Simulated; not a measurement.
# What goes wrong in a band-gap calculation: LaVO4 (P2_1/c), part 2 of 2

How do typical input mistakes show in the output? The test case is LaVO4 (P2_1/c).

DFT, r2SCAN, plane waves, PAW.

So far. Step 2 (The sound run: r2SCAN bands): The gap is indirect, with the least direct gap 0.08 eV higher.

## Step 5: Faulty input 3

Input file input.yaml:

```yaml
crystal:
  lattice:
    - [12.7084080225, 0.0, 0.0]
    - [0.0, 13.7623082685, 0.0]
    - [-9.2829026923, 0.0, 12.8730912682]
  atoms:
    - { symbol: La, position: [0.827399, 0.157198, 0.723776] }
    - { symbol: La, position: [0.172601, 0.657198, 0.776224] }
    - { symbol: La, position: [0.172601, 0.842802, 0.276224] }
    - { symbol: La, position: [0.827399, 0.342802, 0.223776] }
    - { symbol: V, position: [0.31429, 0.16481, 0.69917] }
    - { symbol: V, position: [0.68571, 0.66481, 0.80083] }
    - { symbol: V, position: [0.68571, 0.83519, 0.30083] }
    - { symbol: V, position: [0.31429, 0.33519, 0.19917] }
    - { symbol: O, position: [0.8171, 0.4979, 0.7446] }
    - { symbol: O, position: [0.1829, 0.9979, 0.7554] }
    - { symbol: O, position: [0.1829, 0.5021, 0.2554] }
    - { symbol: O, position: [0.8171, 0.0021, 0.2446] }
    - { symbol: O, position: [0.6098, 0.2795, 0.3821] }
    - { symbol: O, position: [0.3902, 0.7795, 0.1179] }
    - { symbol: O, position: [0.3902, 0.7205, 0.6179] }
    - { symbol: O, position: [0.6098, 0.2205, 0.8821] }
    - { symbol: O, position: [0.6587, 0.895, 0.4829] }
    - { symbol: O, position: [0.3413, 0.395, 0.0171] }
    - { symbol: O, position: [0.3413, 0.105, 0.5171] }
    - { symbol: O, position: [0.6587, 0.605, 0.9829] }
    - { symbol: O, position: [0.8898, 0.8436, 0.8857] }
    - { symbol: O, position: [0.1102, 0.3436, 0.6143] }
    - { symbol: O, position: [0.1102, 0.1564, 0.1143] }
    - { symbol: O, position: [0.8898, 0.6564, 0.3857] }
kpoints:
  mp_grid: { grid: [2, 2, 2] }
hamiltonian:
  xc: r2scan
scf:
  occupations: { method: fermi_dirac, width: 0.1 }
  n_extra_bands: 12
  max_iter: 50
output:
  eigenvalues: true
  forces: true
  stress: true
```

The run is started by

```console
> dft run input.yaml --threads 24 --pin off --max-ram 82944MiB --backend cuda --events-out ev --progress --plain --runs-dir out --devices 1 --max-vram 78GiB
```

Numbers of over 12 decimals in the logs are rounded to 6 here.

The program printed:

```text
scf.n_extra_bands = 12 over 96 filled bands (N_el = 192.0): the run solves 108 bands
GPUs: using 1 of 1 available (devices: 1).
Engine: dft, aarch64-unknown-linux-gnu
Pseudopotentials: kind: paw
Pseudopotential: La, paw, valence charge 11, recommended cutoff 500 eV (meta_gga), La.paw
Pseudopotential: V, paw, valence charge 13, recommended cutoff 500 eV (meta_gga), V.paw
Pseudopotential: O, paw, valence charge 6, recommended cutoff 500 eV (meta_gga), O.paw
Functional definition: r2SCAN
  parameter k0 = 0.174
  parameter k1 = 0.065
  parameter a1 = 4.9479
  exchange = r2scan_x(k0 = k0, k1 = k1, a1 = a1)
  correlation = r2scan_c
[...]
Crystal: 24 atoms, lattice volume = 2251.465 Å³
Basis set: ecut = 500 eV, 57145 PW (Γ), exchange–correlation on 384×432×480 points (64 copies of the dense FFT grid, shifted against one another)
Bands: 108, of which v1, the nominal top of the filled ones, is band 96 counted from 1 (95 counted from 0)
Symmetry: 4 space group operations
Space group: P21/c (ITA 14), of the structure as read, at distance tolerance 1.3e-4 Å
k-points: 8
Non-local potential: La, projectors of the file, l = 0: 3, l = 1: 2, l = 2: 2, l = 3: 3
Non-local potential: V, projectors of the file, l = 0: 3, l = 1: 2, l = 2: 3, l = 3: 1
Non-local potential: O, projectors of the file, l = 0: 2, l = 1: 2, l = 2: 1
PAW form: soft (Blöchl's): semilocal exchange-correlation on the pseudo side does not see the compensation charge
PAW frozen core: La, regenerated for the run's functional (the file was generated under x = pbe(κ = 0.804, μ = 0.219515), c = pbe(β = 0.066725))
PAW frozen core: V, regenerated for the run's functional (the file was generated under x = pbe(κ = 0.804, μ = 0.219515), c = pbe(β = 0.066725))
PAW frozen core: O, regenerated for the run's functional (the file was generated under x = pbe(κ = 0.804, μ = 0.219515), c = pbe(β = 0.066725))
PAW one-centre angular grid: La, 974 points (default); XC on 160 Gauss nodes
PAW one-centre angular grid: V, 590 points (default); XC on 160 Gauss nodes
PAW one-centre angular grid: O, 302 points (default); XC on 160 Gauss nodes
Initial density: superposition of atomic densities (neutral atoms: chi_scale 0, normalization atom), corrected by the library's trained network
Initial wavefunctions: pseudopotential atomic-orbital guess
[...]
Functional: x = r2scan, c = r2scan; τ floored in thin density (d = 2e-4 eV/Å³)
SCF iter   1: F=—  HF=-45718.186399 eV  |F-HF|=—  |Δ(HF+E_count)|=         —  Δρ=7.89e-2  dr2=3.31e2  dr2_τ=7.73e0  ethr=1.77e-3  ⟨swp⟩=4.0  Hψ=2976  notcnv=0
preconditioner: auto → LDOS  [metal: Δε(μ)=0.029 eV  Ē_g=0.531 eV  σ=0.100 eV  W_gap=0.07  n_scr=222 (ndim 8)  ℏωp=7.7 eV  f_vac=0.518  D(μ)=105.02/eV (n_scr^D=928)  β→1.0]
SCF iter   2: F=—  HF=-46472.605344 eV  |F-HF|=—  |Δ(HF+E_count)|=    7.54e2  Δρ=5.24e-1  dr2=1.64e4  dr2_τ=1.78e2  ethr=1.77e-3  ⟨swp⟩=29.1  Hψ=19467  notcnv=0  recentre
preconditioner: auto → Resta (q_TF=auto, 1.810 Å⁻¹)  ε∞=1.9  [insulator: Δε(μ)=3.245 eV  Ē_g=9.127 eV  σ=0.100 eV  W_gap=1.00  n_scr=222 (ndim 8)  ℏωp=8.9 eV  f_vac=0.495  D(μ)=0.00/eV (n_scr^D=0)  ε∞_Penn≈1.9  vacuum switching on, ρ_ref=6.0e-3 e/Å³  β→0.5]
SCF iter   3: F=—  HF=-45718.105929 eV  |F-HF|=—  |Δ(HF+E_count)|=    7.54e2  Δρ=7.01e-2  dr2=2.24e2  dr2_τ=1.31e1  ethr=1.77e-3  ⟨swp⟩=29.9  Hψ=20859  notcnv=0  defer=44
SCF iter   4: F=—  HF=-45716.278152 eV  |F-HF|=—  |Δ(HF+E_count)|=    1.83e0  Δρ=8.25e-2  dr2=3.53e2  dr2_τ=1.26e1  ethr=1.77e-3  ⟨swp⟩=10.4  Hψ=6134  notcnv=0  defer=7
SCF iter   5: F=—  HF=-45711.632054 eV  |F-HF|=—  |Δ(HF+E_count)|=    4.65e0  Δρ=2.96e-2  dr2=5.65e1  dr2_τ=8.52e-1  ethr=1.77e-3  ⟨swp⟩=4.1  Hψ=1890  notcnv=0
SCF iter   6: F=—  HF=-45709.653203 eV  |F-HF|=—  |Δ(HF+E_count)|=    1.98e0  Δρ=3.53e-2  dr2=7.49e1  dr2_τ=1.81e0  ethr=1.77e-3  ⟨swp⟩=1.5  Hψ=1060  notcnv=0
SCF iter   7: F=—  HF=-45706.156018 eV  |F-HF|=—  |Δ(HF+E_count)|=    3.50e0  Δρ=2.52e-2  dr2=4.78e1  dr2_τ=4.32e-1  ethr=1.77e-3  ⟨swp⟩=1.6  Hψ=1016  notcnv=0
[...]
SCF iter  48: F=-45700.688018 eV  HF=-45700.827978 eV  |F-HF|=1.40e-1  |Δ(HF+E_count)|=   2.38e-2  Δρ=5.41e-3  dr2=2.53e-1  dr2_τ=1.17e-2  ethr=7.93e-5  ⟨swp⟩=35.9  Hψ=12834  notcnv=0
SCF iter  49: F=-45695.962018 eV  HF=-45700.893311 eV  |F-HF|=4.93e0  |Δ(HF+E_count)|=   6.53e-2  Δρ=1.21e-2  dr2=5.19e0  dr2_τ=1.48e-1  ethr=7.93e-5  ⟨swp⟩=16.9  Hψ=10614  notcnv=0  recentre
SCF iter  50: F=-45695.880679 eV  HF=-45700.907335 eV  |F-HF|=5.03e0  |Δ(HF+E_count)|=   1.40e-2  Δρ=1.13e-2  dr2=5.37e0  dr2_τ=2.12e-1  ethr=7.93e-5  ⟨swp⟩=18.8  Hψ=10037  notcnv=0
Error: did not converge after 50 iterations: dr2 = 5.37e0 (threshold 1.00e-7), under the density mixer `msr1`, which `scf.mixing.algorithm: auto` chose by the deck's other keys (type `scf.mixing.algorithm: msr1` to keep it); the highest band holds charge, and too few bands can keep an SCF from converging: raise `scf.n_extra_bands` (try 129 bands in all); raise `scf.max_iter`, which need not help a stalled SCF, or adj [...]
```

The job ended after 12 s (1 × NVIDIA GB200 (shared by 2 runs) with 24 threads of Arm Neoverse V2, shared host; peak memory 1.7 GiB).

Question: What is wrong here?

Residual by cycle:

cycle, log10 residual and a bar from the least value:
```
        1        2.5 ###################
        5        1.8 ##############
       10        4.1 ##############################
       14        0.8 #######
       19        2.5 ###################
       23        2.4 ##################
       28        0.2 ###
       32        0.3 ####
       37        0.6 ######
       41        0.0 ##
       46       -0.2 
       50        0.7 #######
```

The run stopped without converging, so none of its numbers is a property of the system.

After 50 cycles the residual stands at 5.4, against 1.1 at cycle 26 and a least value of 0.15. The cap of 50 cycles in the input ended the loop.

The program's message: “Error: did not converge after 50 iterations: dr2 = 5.37e0 (threshold 1.00e-7), under the density mixer `msr1`, which `scf.mixing.algorithm: auto` chose by the deck's other keys (type `scf.mixing.algor …”

The fault: lattice typed in bohr. The numbers were read as ångström, so the cell is 1.89 times too long in every direction and the atoms are nearly free.

## Step 6: Faulty input 4

input.yaml, as its differences from that of step 5:

```diff
@@ -2,5 +2,5 @@
   lattice:
-    - [12.7084080225, 0.0, 0.0]
-    - [0.0, 13.7623082685, 0.0]
-    - [-9.2829026923, 0.0, 12.8730912682]
+    - [6.725, 0.0, 0.0]
+    - [0.0, 7.2827, 0.0]
+    - [-4.9123006198, 0.0, 6.8121466218]
   atoms:
@@ -31,3 +31,16 @@
 kpoints:
-  mp_grid: { grid: [2, 2, 2] }
+  mp_grid: { grid: [4, 4, 4] }
+  band_path:
+    path:
+      - [0.0, 0.0, 0.0]
+      - [0.0, 0.5, 0.0]
+      - [0.0, 0.5, 0.5]
+      - [0.0, 0.0, 0.5]
+      - [-0.5, 0.0, 0.5]
+      - [-0.5, 0.5, 0.5]
+      - [-0.5, 0.5, 0.0]
+      - [-0.5, 0.0, 0.0]
+      - [-0.5, 0.35, 0.0]
+      - [-0.5, 0.1, 0.0]
+    npoints: 1
 hamiltonian:
@@ -35,5 +48,5 @@
 scf:
-  occupations: { method: fermi_dirac, width: 0.1 }
+  occupations: { method: fixed }
   n_extra_bands: 12
-  max_iter: 50
+  max_iter: 2
 output:
```

The program printed:

```text
scf.n_extra_bands = 12 over 96 filled bands (N_el = 192.0): the run solves 108 bands
GPUs: using 1 of 1 available (devices: 1).
Engine: dft, aarch64-unknown-linux-gnu
Pseudopotentials: kind: paw
Pseudopotential: La, paw, valence charge 11, recommended cutoff 500 eV (meta_gga), La.paw
Pseudopotential: V, paw, valence charge 13, recommended cutoff 500 eV (meta_gga), V.paw
Pseudopotential: O, paw, valence charge 6, recommended cutoff 500 eV (meta_gga), O.paw
Functional definition: r2SCAN
  parameter k0 = 0.174
  parameter k1 = 0.065
  parameter a1 = 4.9479
  exchange = r2scan_x(k0 = k0, k1 = k1, a1 = a1)
  correlation = r2scan_c
device memory: the entry about to start is reckoned to put 12.5 GiB on a device that reports 162.3 GiB free (of which the cap on the GPU budget leaves the run 78.0 GiB)
GPU FFT provider: cuFFT
GPU libraries: cuBLAS 13.8.1, cuFFT 12.4.0, cuSOLVER 12.3.2
GPU matrix products: emulated (plane waves: as basis.precision tells), large ones in fixed point in workspaces of 1.00 GiB
Crystal: 24 atoms, lattice volume = 333.633 Å³
Basis set: ecut = 500 eV, 8465 PW (Γ), exchange–correlation on 200×216×256 points (64 copies of the dense FFT grid, shifted against one another)
Bands: 108, of which v1, the nominal top of the filled ones, is band 96 counted from 1 (95 counted from 0)
Symmetry: 4 space group operations
Space group: P21/c (ITA 14), of the structure as read, at distance tolerance 6.9e-5 Å
k-points: 30 of 64
Non-local potential: La, projectors of the file, l = 0: 3, l = 1: 2, l = 2: 2, l = 3: 3
Non-local potential: V, projectors of the file, l = 0: 3, l = 1: 2, l = 2: 3, l = 3: 1
Non-local potential: O, projectors of the file, l = 0: 2, l = 1: 2, l = 2: 1
PAW form: soft (Blöchl's): semilocal exchange-correlation on the pseudo side does not see the compensation charge
PAW frozen core: La, regenerated for the run's functional (the file was generated under x = pbe(κ = 0.804, μ = 0.219515), c = pbe(β = 0.066725))
PAW frozen core: V, regenerated for the run's functional (the file was generated under x = pbe(κ = 0.804, μ = 0.219515), c = pbe(β = 0.066725))
PAW frozen core: O, regenerated for the run's functional (the file was generated under x = pbe(κ = 0.804, μ = 0.219515), c = pbe(β = 0.066725))
PAW one-centre angular grid: La, 974 points (default); XC on 160 Gauss nodes
PAW one-centre angular grid: V, 590 points (default); XC on 160 Gauss nodes
PAW one-centre angular grid: O, 302 points (default); XC on 160 Gauss nodes
Initial density: superposition of atomic densities (neutral atoms: chi_scale 0, normalization atom), corrected by the library's trained network
Initial wavefunctions: pseudopotential atomic-orbital guess
GPU buffer pool allocated for 172800 grid points (all kernels)
GPU transforms: local potential and band sums: pruned to the plane-wave sphere, on 50×54×64
Functional: x = r2scan, c = r2scan; τ floored in thin density (d = 2e-4 eV/Å³)
SCF iter   1: F=—  HF=-45861.128866 eV  |F-HF|=—  |Δ(HF+E_count)|=         —  Δρ=2.30e-2  dr2=2.12e0  dr2_τ=1.44e0  ethr=1.77e-3  ⟨swp⟩=15.6  Hψ=33511  notcnv=0
preconditioner: auto → Resta (q_TF=auto, 2.488 Å⁻¹)  ε∞=5.5  [insulator: Δε(μ)=4.340 eV  Ē_g=11.815 eV  n_scr=82 (ndim 8)  ℏωp=25.1 eV  f_vac=0.045  ε∞_Penn≈5.5]
SCF iter   2: F=—  HF=-45861.539737 eV  |F-HF|=—  |Δ(HF+E_count)|=   4.11e-1  Δρ=2.15e-2  dr2=1.61e0  dr2_τ=1.70e-1  ethr=1.10e-3  ⟨swp⟩=12.8  Hψ=25717  notcnv=0
Error: did not converge after 2 iterations: dr2 = 1.61e0 (threshold 1.00e-7), under the density mixer `msr1`, which `scf.mixing.algorithm: auto` chose by the deck's other keys (type `scf.mixing.algorithm: msr1` to keep it); at k-index 21, counted from 0 in this SCF's own list of k-points, the highest band that the last eigensolve's fill by count filled, 6.971463 eV, and the lowest that it left empty, 10.684712 eV, la [...]
```

Wall time 2.2 s (1 × NVIDIA GB200 (shared by 2 runs) with 24 threads); peak memory 1.2 GiB.

What is the fault?

No converged result was reached; the numbers in the log don't describe the system.

The program's message: “Error: did not converge after 2 iterations: dr2 = 1.61e0 (threshold 1.00e-7), under the density mixer `msr1`, which `scf.mixing.algorithm: auto` chose by the deck's other keys (type `scf.mixing.algori …”

The fault: too few SCF iterations. The loop ends before the density is self-consistent.

## Step 7: Outcome

```json
{
 "sound run": "gap 3.91 eV",
 "cutoff far too low": "converged, gap 0.86 eV",
 "gap read off a coarse mesh, no band path": "converged, gap 3.95 eV",
 "lattice typed in bohr": "not converged",
 "too few SCF iterations": "not converged"
}
```

In words: 2 of the 4 faulty inputs ran to the end and printed a gap: a normal exit is no proof of a sound input, and warnings, forces and pressure in the log are worth a look.

[Paths, hosts, dates, memory and timing lines, banners, echoed tables and standing remarks are left out of the program output.]

[Logs are printed without paths, hosts, clocks, repeated set-up lines and the standing remarks that a program may print on its own settings, such as how far it seeks lower states.]

[Runs of the session that timed out or met a known fault of the program may be left out.]

[Cells called generated may have been cut or substituted from an entry of the Crystallography Open Database or the Materials Project.]

[Hosts, paths, dates, database ids (printed as entryN), source tags and the programs' standing remarks are cut or masked in the printed files.]
